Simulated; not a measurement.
# Bands by layer and vacuum level of the (110) face of fcc Ca (8-atom slab), part 2 of 2

How far below the vacuum do the levels of the (110) face of fcc Ca (8-atom slab) lie, and where along the normal do they sit?

DFT, PBE, plane-wave PAW, default files, scalar-relativistic.

So far, work function, upper face (eV): step 3 (relaxing the atoms) 2.80.

### Step 4. Layer-resolved bands, DOS and potential (continued)

Regions along c: top from 18.8 to 25.6 Å, middle from 12.1 to 17.7 Å.

States with weight above 0.08 nearest the zero at X of the zone, within the window kept, -3.9 to 2.0 eV (levels that the program groups as degenerate share a row):

| E (eV) | weight, total | weight, top | weight, middle |
| --- | --- | --- | --- |
| -2.27 | 2.00 | 0.62 | 0.37 |
| -1.73 | 2.00 | 0.63 | 0.67 |
| -1.17 | 2.00 | 0.46 | 0.79 |
| -0.01 | 2.00 | 0.58 | 0.52 |
| 0.41 | 2.00 | 0.68 | 0.53 |
| 0.83 | 2.00 | 0.57 | 0.60 |
| 1.18 | 2.00 | 0.25 | 1.10 |
| 1.29 | 2.00 | 0.96 | 0.01 |
| 1.85 | 2.00 | 0.90 | 0.17 |
| 1.95 | 2.00 | 0.81 | 0.27 |

States with weight above 0.08 nearest the zero at Γ of the zone, within the window kept, -3.9 to 2.0 eV (levels that the program groups as degenerate share a row):

| E (eV) | weight, total | weight, top | weight, middle |
| --- | --- | --- | --- |
| -0.41 | 1.00 | 0.21 | 0.49 |
| -0.34 | 1.00 | 0.27 | 0.34 |
| -0.09 | 1.00 | 0.33 | 0.15 |
| 0.25 | 1.00 | 0.29 | 0.24 |
| 0.35 | 1.00 | 0.34 | 0.29 |
| 0.58 | 1.00 | 0.08 | 0.68 |
| 0.71 | 1.00 | 0.27 | 0.24 |
| 0.73 | 1.00 | 0.35 | 0.15 |
| 0.82 | 1.00 | 0.03 | 0.81 |
| 0.94 | 1.00 | 0.22 | 0.46 |

States with weight above 0.08 nearest the zero at Y of the zone, within the window kept, -3.9 to 2.0 eV (levels that the program groups as degenerate share a row):

| E (eV) | weight, total | weight, top | weight, middle |
| --- | --- | --- | --- |
| -1.18 | 2.00 | 0.60 | 0.38 |
| -0.77 | 2.00 | 0.52 | 0.85 |
| -0.34 | 2.00 | 0.58 | 0.60 |
| 0.54 | 2.00 | 0.95 | 0.04 |
| 0.55 | 2.00 | 0.64 | 0.50 |
| 0.66 | 2.00 | 0.34 | 0.81 |
| 0.83 | 2.00 | 0.36 | 1.13 |
| 0.93 | 2.00 | 0.68 | 0.41 |
| 1.05 | 2.00 | 0.28 | 1.00 |
| 1.28 | 2.00 | 0.32 | 1.12 |

States with weight above 0.08 nearest the zero at S of the zone, within the window kept, -3.9 to 2.0 eV (levels that the program groups as degenerate share a row):

| E (eV) | weight, total | weight, top | weight, middle |
| --- | --- | --- | --- |
| -0.90 | 2.00 | 0.31 | 1.07 |
| -0.54 | 2.00 | 0.61 | 0.35 |
| -0.23 | 2.00 | 0.42 | 0.79 |
| -0.16 | 2.00 | 0.43 | 0.72 |
| 0.01 | 2.00 | 0.36 | 1.07 |
| 0.04 | 2.00 | 0.59 | 0.78 |
| 0.40 | 2.00 | 0.65 | 0.57 |
| 0.58 | 2.00 | 0.52 | 0.65 |
| 0.84 | 2.00 | 0.70 | 0.41 |
| 1.11 | 2.00 | 0.64 | 0.57 |

The largest force component on a free atom is 0.023 eV/Å, so the atoms are at rest for these settings too. At the Fermi level the DOS is 11.49 states/eV a cell.

### Step 5. Other settings

This step: DFT, PBE, plane-wave PAW, default files, scalar-relativistic; changed: scf.occupations.method = "gaussian", scf.occupations.width = 0.1, basis.ecutwfc = "800 eV".

Some settings are changed to see whether the read-outs move.

File input.yaml:

```yaml
crystal:
  lattice:
    - [5.5884, 0.0, 0.0]
    - [0.0, 3.951595536, 0.0]
    - [0.0, 0.0, 29.8305843759]
  atoms:
    - { symbol: Ca, position: [1.0, 0.0, 0.7247699088] }
    - { symbol: Ca, position: [0.5, 0.5, 0.6620706529] }
    - { symbol: Ca, position: [1.0, 0.0, 0.5983262352] }
    - { symbol: Ca, position: [0.5, 0.5, 0.533116981] }
    - { symbol: Ca, position: [1.0, 0.0, 0.466883019] }
    - { symbol: Ca, position: [0.5, 0.5, 0.4016737648] }
    - { symbol: Ca, position: [1.0, 0.0, 0.3379293471] }
    - { symbol: Ca, position: [0.5, 0.5, 0.2752300912] }
kpoints:
  mp_grid: { grid: [8, 10, 1] }
scf:
  occupations: { method: gaussian, width: 0.1 }
  n_extra_bands: 20
hamiltonian:
  xc: pbe
  pseudopotentials: { kind: paw }
output:
  forces: true
  write_potential: true
  volumetric_format: []
  dos:
    projected: true
    de: 0.05
    e_range: [-30, 12]
    method: { smearing: { sigma: 0.15, scheme: gaussian } }
basis:
  ecutwfc: "800 eV"
```

On the command line:

```bash
dft run input.yaml --threads 4 --pin off --max-ram 12288MiB --backend cpu --events-out ev --progress --plain --runs-dir out
```

Run time: 43 s. Hardware: 4 threads of Intel Xeon 6975P-C (Granite Rapids), shared host; peak memory 3.9 GiB; 2.8 min of CPU time.

This step gave:

* free energy: -14533.4272 eV
* energy at zero smearing: -14533.3947 eV
* smearing term TS: 0.06489 eV
* Fermi energy: 1.257 eV
* work function, upper face: 2.818 eV
* work function, lower face: 2.818 eV

The DOS has structure finer than the step of the table below, so its rows give means over 2 eV, whole bins alone (the curve runs from -25.8 to 1.73 eV). Peaks (eV: height): total -23.8: 41.2, -23.1: 119, 0.7: 21.3; Ca 3d* 0.7: 20.9; Ca 4s -1.1: 5.09; Ca 4p -1.9: 0.0339; Ca 3p -23.8: 41.2, -23.1: 118.

* holds the states left over by the projection beside any projected weight of its own. Table of DOS by E, zero at the Fermi level; means over each step; values in states/eV/cell:

| E (eV) | total | Ca 3d* | Ca 4s | Ca 4p | Ca 3p |
| --- | --- | --- | --- | --- | --- |
| -24 | 17.6 | 0 | 0.0284 | 0 | 17.6 |
| -22 | 6.41 | 0 | 0.00871 | 0 | 6.40 |
| -20 | 0 | 0 | 0 | 0 | 0 |
| -18 | 0 | 0 | 0 | 0 | 0 |
| -16 | 0 | 0 | 0 | 0 | 0 |
| -14 | 0 | 0 | 0 | 0 | 0 |
| -12 | 0 | 0 | 0 | 0 | 0 |
| -10 | 0 | 0 | 0 | 0 | 0 |
| -8 | 0 | 0 | 0 | 0 | 0 |
| -6 | 0 | 0 | 0 | 0 | 0 |
| -4 | 0.594 | 0.00432 | 0.586 | 0.00333 | 0 |
| -2 | 3.72 | 0.295 | 3.40 | 0.0252 | 0 |
| 0 | 11.9 | 9.45 | 2.40 | 0.00681 | 0 |

Side by side:

| quantity | this run | base run | difference |
| --- | --- | --- | --- |
| work function, upper face (eV) | 2.8178 | 2.8171 | 7.0e-4 |
| work function, lower face (eV) | 2.8178 | 2.8171 | 7.0e-4 |
| DOS at the Fermi level (states/eV/cell) | 11.494 | 11.490 | 0.00420 |

The work function move by 0.00 eV at most against the base run, so this change doesn't matter for them.

### Step 6. Results

| Item | Value |
| --- | --- |
| work function | 2.82 eV |
| states held at the top | 0.54 eV at Y (47 % on each face); 1.03 eV at Γ (47 % on each face); 1.29 eV at X (48 % on each face) |

In words: The Fermi level of the (110) face of fcc Ca (8-atom slab) lies 2.82 eV below the vacuum. 3 levels of weight over 0.3 between −3.0 and 2.0 eV at the labelled points keep to the outer layers (over 36 % in the top region, under 6 % in the middle), as surface states do (in so thin a slab a quantum-well level with a node in the middle can look the same); of these the nearest to the zero is at 0.54 eV (Y), an empty state that only inverse or two-photon photoemission would see. At 21.2 eV the valence spectrum has its highest listed peak within 10.8 eV at 0.1 eV (Ca 3d*). At 1486.7 eV the valence spectrum has its highest listed peak within 13 eV at 1.0 eV (Ca 4s), and the deeper Ca 3p line at 23.1 eV is higher still (without the spin–orbit splitting that a measurement shows). The shell named is the one with most of the intensity, cross sections included, not always the one with most states there. In the main run, from 1486.7 eV towards hard X-rays the Ca 4s share grows by 19 points, as its cross section falls more slowly with photon energy than those of the shells it gains on. Small or evenly spaced maxima in the DOS and spectra can be ripples of the k-mesh or the slab's few quantum-well levels. The slab's own atoms span 13.4 Å, so bulk bands appear as a few quantum-well levels, and states of the two faces can mix.

[Logs are printed without paths, hosts, clocks, repeated set-up lines and the standing remarks that a program may print on its own settings, such as how far it seeks lower states.]

[Hosts, paths, dates, database ids (printed as entryN), source tags and the programs' standing remarks are cut or masked in the printed files.]

[Maps of the electrostatic potential energy from the program leave out the sawtooth potential of an applied field or a dipole correction, so their vacuum need not be flat; work functions include it.]
